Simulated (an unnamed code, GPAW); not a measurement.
# Second-order optical response of MoSe2 (model structure)

How strongly does MoSe2 (model structure) double the frequency of light? The structure is a model built here, which may or may not match a known phase. The cell is first relaxed with the unnamed code.

Calculated with GPAW 26.7.0; DFT, PBE, plane-wave PAW (GPAW data sets), scalar-relativistic, independent-particle second-harmonic generation.

### 1. Set-up

The cell holds 3 atoms: 1 Mo and 2 Se. Cell: a = 3.394 Å, b = 3.394 Å, c = 30.419 Å, α = 90.0°, β = 90.0°, γ = 60.0°. All S replaced by Se in a single layer of MoS2. Vacuum lies along c. The height across the vacuum is the one that the program set for its solve, not the one typed.

### 2. Relaxation

The structure was built or cut out here, so it is relaxed before any spectrum is computed.

This step: DFT, PBE, plane-wave PAW, default files, scalar-relativistic, relaxation (unnamed code).

input.yaml

```yaml
crystal:
  lattice:
    - [3.3943956057, 0.0, 0.0]
    - [1.6971978029, 2.939632825, 0.0]
    - [0.0, 0.0, 19.08115]
  atoms:
    - { symbol: Mo, position: [0.6666666667, 0.6666666667, 0.5001731] }
    - { symbol: Se, position: [0.0, 0.0, 0.41327313] }
    - { symbol: Se, position: [0.0, 0.0, 0.58672687] }
  periodic: [true, true, false]
kpoints:
  mp_grid: { grid: [8, 8, 1] }
scf:
  occupations: { method: fermi_dirac, width: 0.05 }
hamiltonian:
  xc: pbe
output:
  forces: true
  stress: true
relax:
  f_tol: 0.02
  max_steps: 50
  cell: {}
```

Command:

```console
$ dft run input.yaml --threads 1 --pin off --max-ram 4096MiB --backend cpu --events-out ev --progress --plain --runs-dir out
```

Numbers of over 12 decimals in the logs are rounded to 6 here.

Log:

```text
[...]
cell:  # Å, volume = 290.3554 Å³
    - [3.319895, -2.823384855621728e-11, 0]
    - [1.659948, 2.875113, 0]
    - [0, 0, 30.419393662002]
  atoms:
    - { symbol: Mo, position: [0.666667, 0.666667, 0.313671] }
    - { symbol: Se, position: [2.442698103742808e-17, 2.491626450074972e-17, 0.258808] }
    - { symbol: Se, position: [2.4957685500584618e-17, 2.4385560037593187e-17, 0.368534] }
[key lines of the parts left out:]
SCF converged after 8 iterations
Free energy (F): -15896.226448 eV
Fermi energy:    -4.585996 eV
P = ½ c Tr σ = 0.0009 N/m
```

Elapsed: 30 s, on 1 thread of Arm Neoverse V2, shared host; peak memory 0.45 GiB.

With the open boundary the program solves in a cell lengthened to 30.4 Å along the normal; volumes below are of that cell.

The steps of the relaxation:

```csv
step,energy less that of the first step (eV),largest force component (eV/Å),volume (Å³)
1,0.0000,0.2094,303.53
2,-0.0372,0.0901,286.55
3,-0.0405,0.0888,290.75
4,-0.0409,0.0237,290.51
5,-0.0409,0.0003,290.36
6*,-0.0405,0.0003,290.36
```

Relaxation steps marked * repeat the geometry before them on a plane-wave basis chosen anew for their cell, so energy and pressure can jump there.

The run keeps the 6 symmetry operations that it works with, so distortions that break them were not tested.

```csv
cell as run,before,after,change
a (Å),3.394,3.320,-2.2 %
b (Å),3.394,3.320,-2.2 %
```

The atoms that moved most (Å, along periodic axes as changes of fractional coordinates times the final cell, across vacuum about the mean position):

```csv
atom,dx,dy,dz,length
Se3,0.000,0.000,0.015,0.015
Se2,0.000,0.000,-0.013,0.013
```

Final coordinates:

```
Mo Se
1.0
     3.31990    0.00000    0.00000
     1.65995    2.87511    0.00000
     0.00000    0.00000   30.41939
Mo Se
1 2
Direct
  0.66667 0.66667 0.31367
  0.00000 0.00000 0.25881
  0.00000 0.00000 0.36853
```

The relaxation ends with a largest force component of 3.3e-4 eV/Å.

### 3. Ground state

The self-consistent density comes first; it also tells whether there is a gap, which decides the occupations and the need for a Drude term.

This step: DFT, PBE, plane-wave PAW (GPAW data sets), scalar-relativistic, ground state (GPAW 26.7.0).

The cell differs from the one that the last finished run ended in (c 30.419 → 19.081 Å).

gs.py

```python
from ase import Atoms
from ase.dft.bandgap import bandgap
from gpaw import GPAW, PW, FermiDirac

atoms = Atoms(['Mo', 'Se', 'Se'],
              cell=[[3.319895050432, 0.000000000000, 0.000000000000],
                    [1.659947525216, 2.875113451572, 0.000000000000],
                    [0.000000000000, 0.000000000000, 19.081150000000]],
              scaled_positions=[[0.666666666667, 0.666666666667, 0.500000000000],
                                [0.000000000000, 0.000000000000, 0.412536700700],
                                [0.000000000000, 0.000000000000, 0.587463299300]],
              pbc=[True, True, False])
atoms.calc = GPAW(mode=PW(500), xc='PBE', kpts={'size': (8, 8, 1), 'gamma': True},
                  occupations=FermiDirac(0.05), maxiter=150, txt='gs.txt')
print('energy (eV)', atoms.get_potential_energy())
print('Fermi level (eV)', atoms.calc.get_fermi_level())
print('valence electrons', atoms.calc.get_number_of_electrons())
print('gap (eV)', bandgap(atoms.calc, output=None)[0])
print('direct gap (eV)', bandgap(atoms.calc, direct=True, output=None)[0])
atoms.calc.write('gs.gpw')
```

Command:

```console
$ OMP_NUM_THREADS=1 python gs.py
```

Log:

```text
__  _  _
 | _ |_)|_||  |
 |__||  | ||/\| - 26.7.0

Versions:
  Python: 3.12.14
  ASE:    3.29.0
  Numpy:  2.5.5
  Scipy:  1.18.1
  Libxc:  7.0.0

Input parameters:
  mode=PW(ecut=500.0),
  kpts=MonkhorstPack(size=(8, 8, 1), gamma=True),
  maxiter=150,
  occupations=Occupations(name='fermi-dirac', width=0.05, fixmagmom=False),
  xc=XC(name='PBE')

Diagonalizing LCAO Hamiltonian
Converting LCAO to pw mode

       Se
[...]
|          6 |        -6.266 |     2.000 |
[...]
|         18 |         4.102 |     0.000 |
|         19 |         4.571 |     0.000 |

Gap: 1.674 eV
Transition (v -> c):
  (s=0, k=4, n=12, [0.38, -0.25, 0.00]) -> (s=0, k=4, n=13, [0.38, -0.25, 0.00])
No difference between direct/indirect transitions
vacuum-level: 4.406  # V

--- standard output ---
energy (eV) -20.293941
Fermi level (eV) -0.200803
valence electrons 26.0
gap (eV) 1.674249
direct gap (eV) 1.674249
[key lines of the parts left out:]
Converged in 11 steps
Free energy:     -20.293941
dipole moment: (-33.869751, -19.554710, 0.000143)  # |e|*Ang
```

This step gave:

```
energy                 : -20.29 eV
Fermi energy           : -0.2008 eV
gap on the k-mesh      : 1.674 eV
direct gap on the mesh : 1.674 eV
electrons              : 26
```

There is a gap, 1.67 eV on this mesh (points off the mesh can give less).

### 4. Momentum matrix elements

First the matrix elements, on the mesh without point-group folding.

This step: DFT, PBE, plane-wave PAW (GPAW data sets), scalar-relativistic, bands at fixed density, momentum matrix elements (GPAW 26.7.0).

nlo.py

```python
from ase.dft.bandgap import bandgap
from gpaw import GPAW, FermiDirac
from gpaw.nlopt.matrixel import make_nlodata

calc = GPAW('gs.gpw').fixed_density(kpts={'size': (17, 17, 1), 'gamma': True}, nbands=35, convergence={'bands': 29},
                                    occupations=FermiDirac(0.001), symmetry={'point_group': False, 'time_reversal': True}, txt='nlo.txt')
print('gap (eV)', bandgap(calc, output=None)[0])
print('direct gap (eV)', bandgap(calc, direct=True, output=None)[0])
print('top band over the Fermi level (eV)', min(calc.get_eigenvalues(kpt=k)[28] for k in range(len(calc.get_ibz_k_points()))) - calc.get_fermi_level())
calc.write('nlo.gpw', mode='all')
make_nlodata('nlo.gpw', ni=1, nf=29).write('mml.npz')
```

Command:

```console
$ OMP_NUM_THREADS=1 python nlo.py
```

Log:

```text
Diagonalizing LCAO Hamiltonian
Converting LCAO to pw mode
convergence criteria:
- Maximum integral of absolute [eigenst]ate change: 4e-08 eV^2 / valence electron
maximum number of iterations: 150

SCF iterations
|iter     |      energy | eigst |  dens |
|iter:   1||             | +2.64 |       |
|iter:   2||             | +1.31 |       |
|iter:   3||             | +0.35 |       |
[...]
|iter:  10||             | -6.61 |       |
|iter:  11||             | -7.33 |       |
|iter:  12||             | -7.89c|       |
SCF steps: 12
  __  _  _
 | _ |_)|_||  |
[...]
Versions:
  Python: 3.12.14
  ASE:    3.29.0
  Numpy:  2.5.5
  Scipy:  1.18.1
  Libxc:  7.0.0

Input parameters:
  mode=PW(ecut=500.0),
  convergence={'bands': 29},
  gpts=array([ 18,  18, 100]),
  kpts=MonkhorstPack(size=(17, 17, 1), gamma=True),
  maxiter=150,
  nbands=35,
  occupations=Occupations(name='fermi-dirac', width=0.001, fixmagmom=False),
  parallel={},
  symmetry=Symmetry(point_group=False),
  xc=XC(name='PBE')

--- standard output ---
gap (eV) 1.497484
direct gap (eV) 1.497484
top band over the Fermi level (eV) 10.662101
Calculating momentum matrix elements for spin channel 0.
```

Read-outs, printed or worked out from the files:

```
direct gap on the mesh : 1.497 eV
```

### 5. Second-harmonic generation

The second-order response, which needs sums over three bands.

This step: DFT, PBE, plane-wave PAW (GPAW data sets), scalar-relativistic, independent-particle second-harmonic generation (GPAW 26.7.0).

shg.py

```python
import numpy as np
from gpaw.mpi import world
from gpaw.nlopt.basic import NLOData
from gpaw.nlopt.shg import get_shg

nlodata = NLOData.load('mml.npz', comm=world)
w = np.linspace(0.05, 6, 121)
for pol in ['xxy', 'xxz', 'zxx']:
    x = get_shg(nlodata, freqs=w, eta=0.05, pol=pol, eshift=0, gauge='lg', out_name=f'shg_{pol}.npy')
    np.savetxt(f'shg_{pol}.txt', np.c_[w, x[1].real * 1e12, x[1].imag * 1e12], fmt='%.5g', header='eV, Re and Im chi(2) in pm/V')
```

Command:

```console
$ OMP_NUM_THREADS=1 python shg.py
```

Log:

```text

--- standard output ---
Calculating SHG spectrum (in 1 cores).
Calculation in the lg gauge for element xxy.

Calculating SHG spectrum (in 1 cores).
Calculation in the lg gauge for element xxz.

Calculating SHG spectrum (in 1 cores).
Calculation in the lg gauge for element zxx.
```

Read-outs, printed or worked out from the files:

* largest chi(2) component at low energy: 152.9 nm pm/V
* largest chi(2) at a resonance: 925.2 nm pm/V

Table of |χ(2)(−2ω;ω,ω)| by pump photon energy; values in nm pm/V:

```csv
pump photon energy (eV),xxy,xxz,zxx
0.2,163,1.0e-4,2.3e-5
0.4,204,1.3e-4,2.5e-5
0.6,339,2.2e-4,2.7e-5
0.8,454,3.3e-4,3.1e-5
1.0,269,1.3e-4,4.0e-5
1.2,795,2.5e-4,5.8e-5
1.4,572,1.5e-4,1.6e-4
1.6,435,2.8e-5,1.2e-4
1.8,603,2.9e-5,1.5e-4
2.0,726,3.4e-5,5.0e-5
2.2,523,3.2e-5,1.2e-5
2.4,659,3.5e-5,7.9e-5
2.6,396,4.2e-5,1.7e-5
2.8,405,2.9e-5,4.0e-5
3.0,369,1.1e-5,4.6e-5
3.2,353,3.5e-5,4.6e-5
3.4,144,9.1e-6,1.6e-5
3.6,143,1.7e-5,1.0e-5
3.8,124,2.2e-5,5.5e-5
4.0,83.3,1.1e-5,1.1e-5
4.2,75.2,1.4e-5,1.2e-5
4.4,49.5,1.8e-5,2.8e-5
4.6,58.1,1.3e-5,7.8e-5
4.8,47.4,9.1e-6,4.2e-5
5.0,72.2,2.2e-5,3.6e-5
5.2,136,1.5e-5,9.4e-5
5.4,83.6,1.7e-5,1.9e-5
5.6,45.4,9.9e-6,4.1e-5
5.8,48.0,7.9e-6,1.3e-5
6.0,70.9,2.1e-5,3.9e-5
```

### 6. Results

| Item | Value |
| --- | --- |
| largest chi(2) component at low energy (second-harmonic generation, xxy) | 153 nm pm/V |

In words: The largest component at low energy is 153 nm pm/V; the highest resonance of the components run reaches 925 nm pm/V on the program's fine grid, a height that hangs on mesh and broadening. Heights and fine structure depend on the k-mesh and the broadening typed. These are independent-particle sums without local fields or excitons, and a gap that is too small makes χ(2) too large. The scripts print values over the cell's volume; the tables give them times the cell height, 1.91 nm. Besides steps told in other documents, this task had 1 run with a known fault of program or setting; those not told in a step above aren't shown.

[Machine, clock and banner lines and Python warnings are left out of the logs.]

[Logs are printed without paths, hosts, clocks, repeated set-up lines and the standing remarks that a program may print on its own settings, such as how far it seeks lower states.]

[Hosts, paths, dates, database ids (printed as entryN), source tags and the programs' standing remarks are cut or masked in the printed files.]
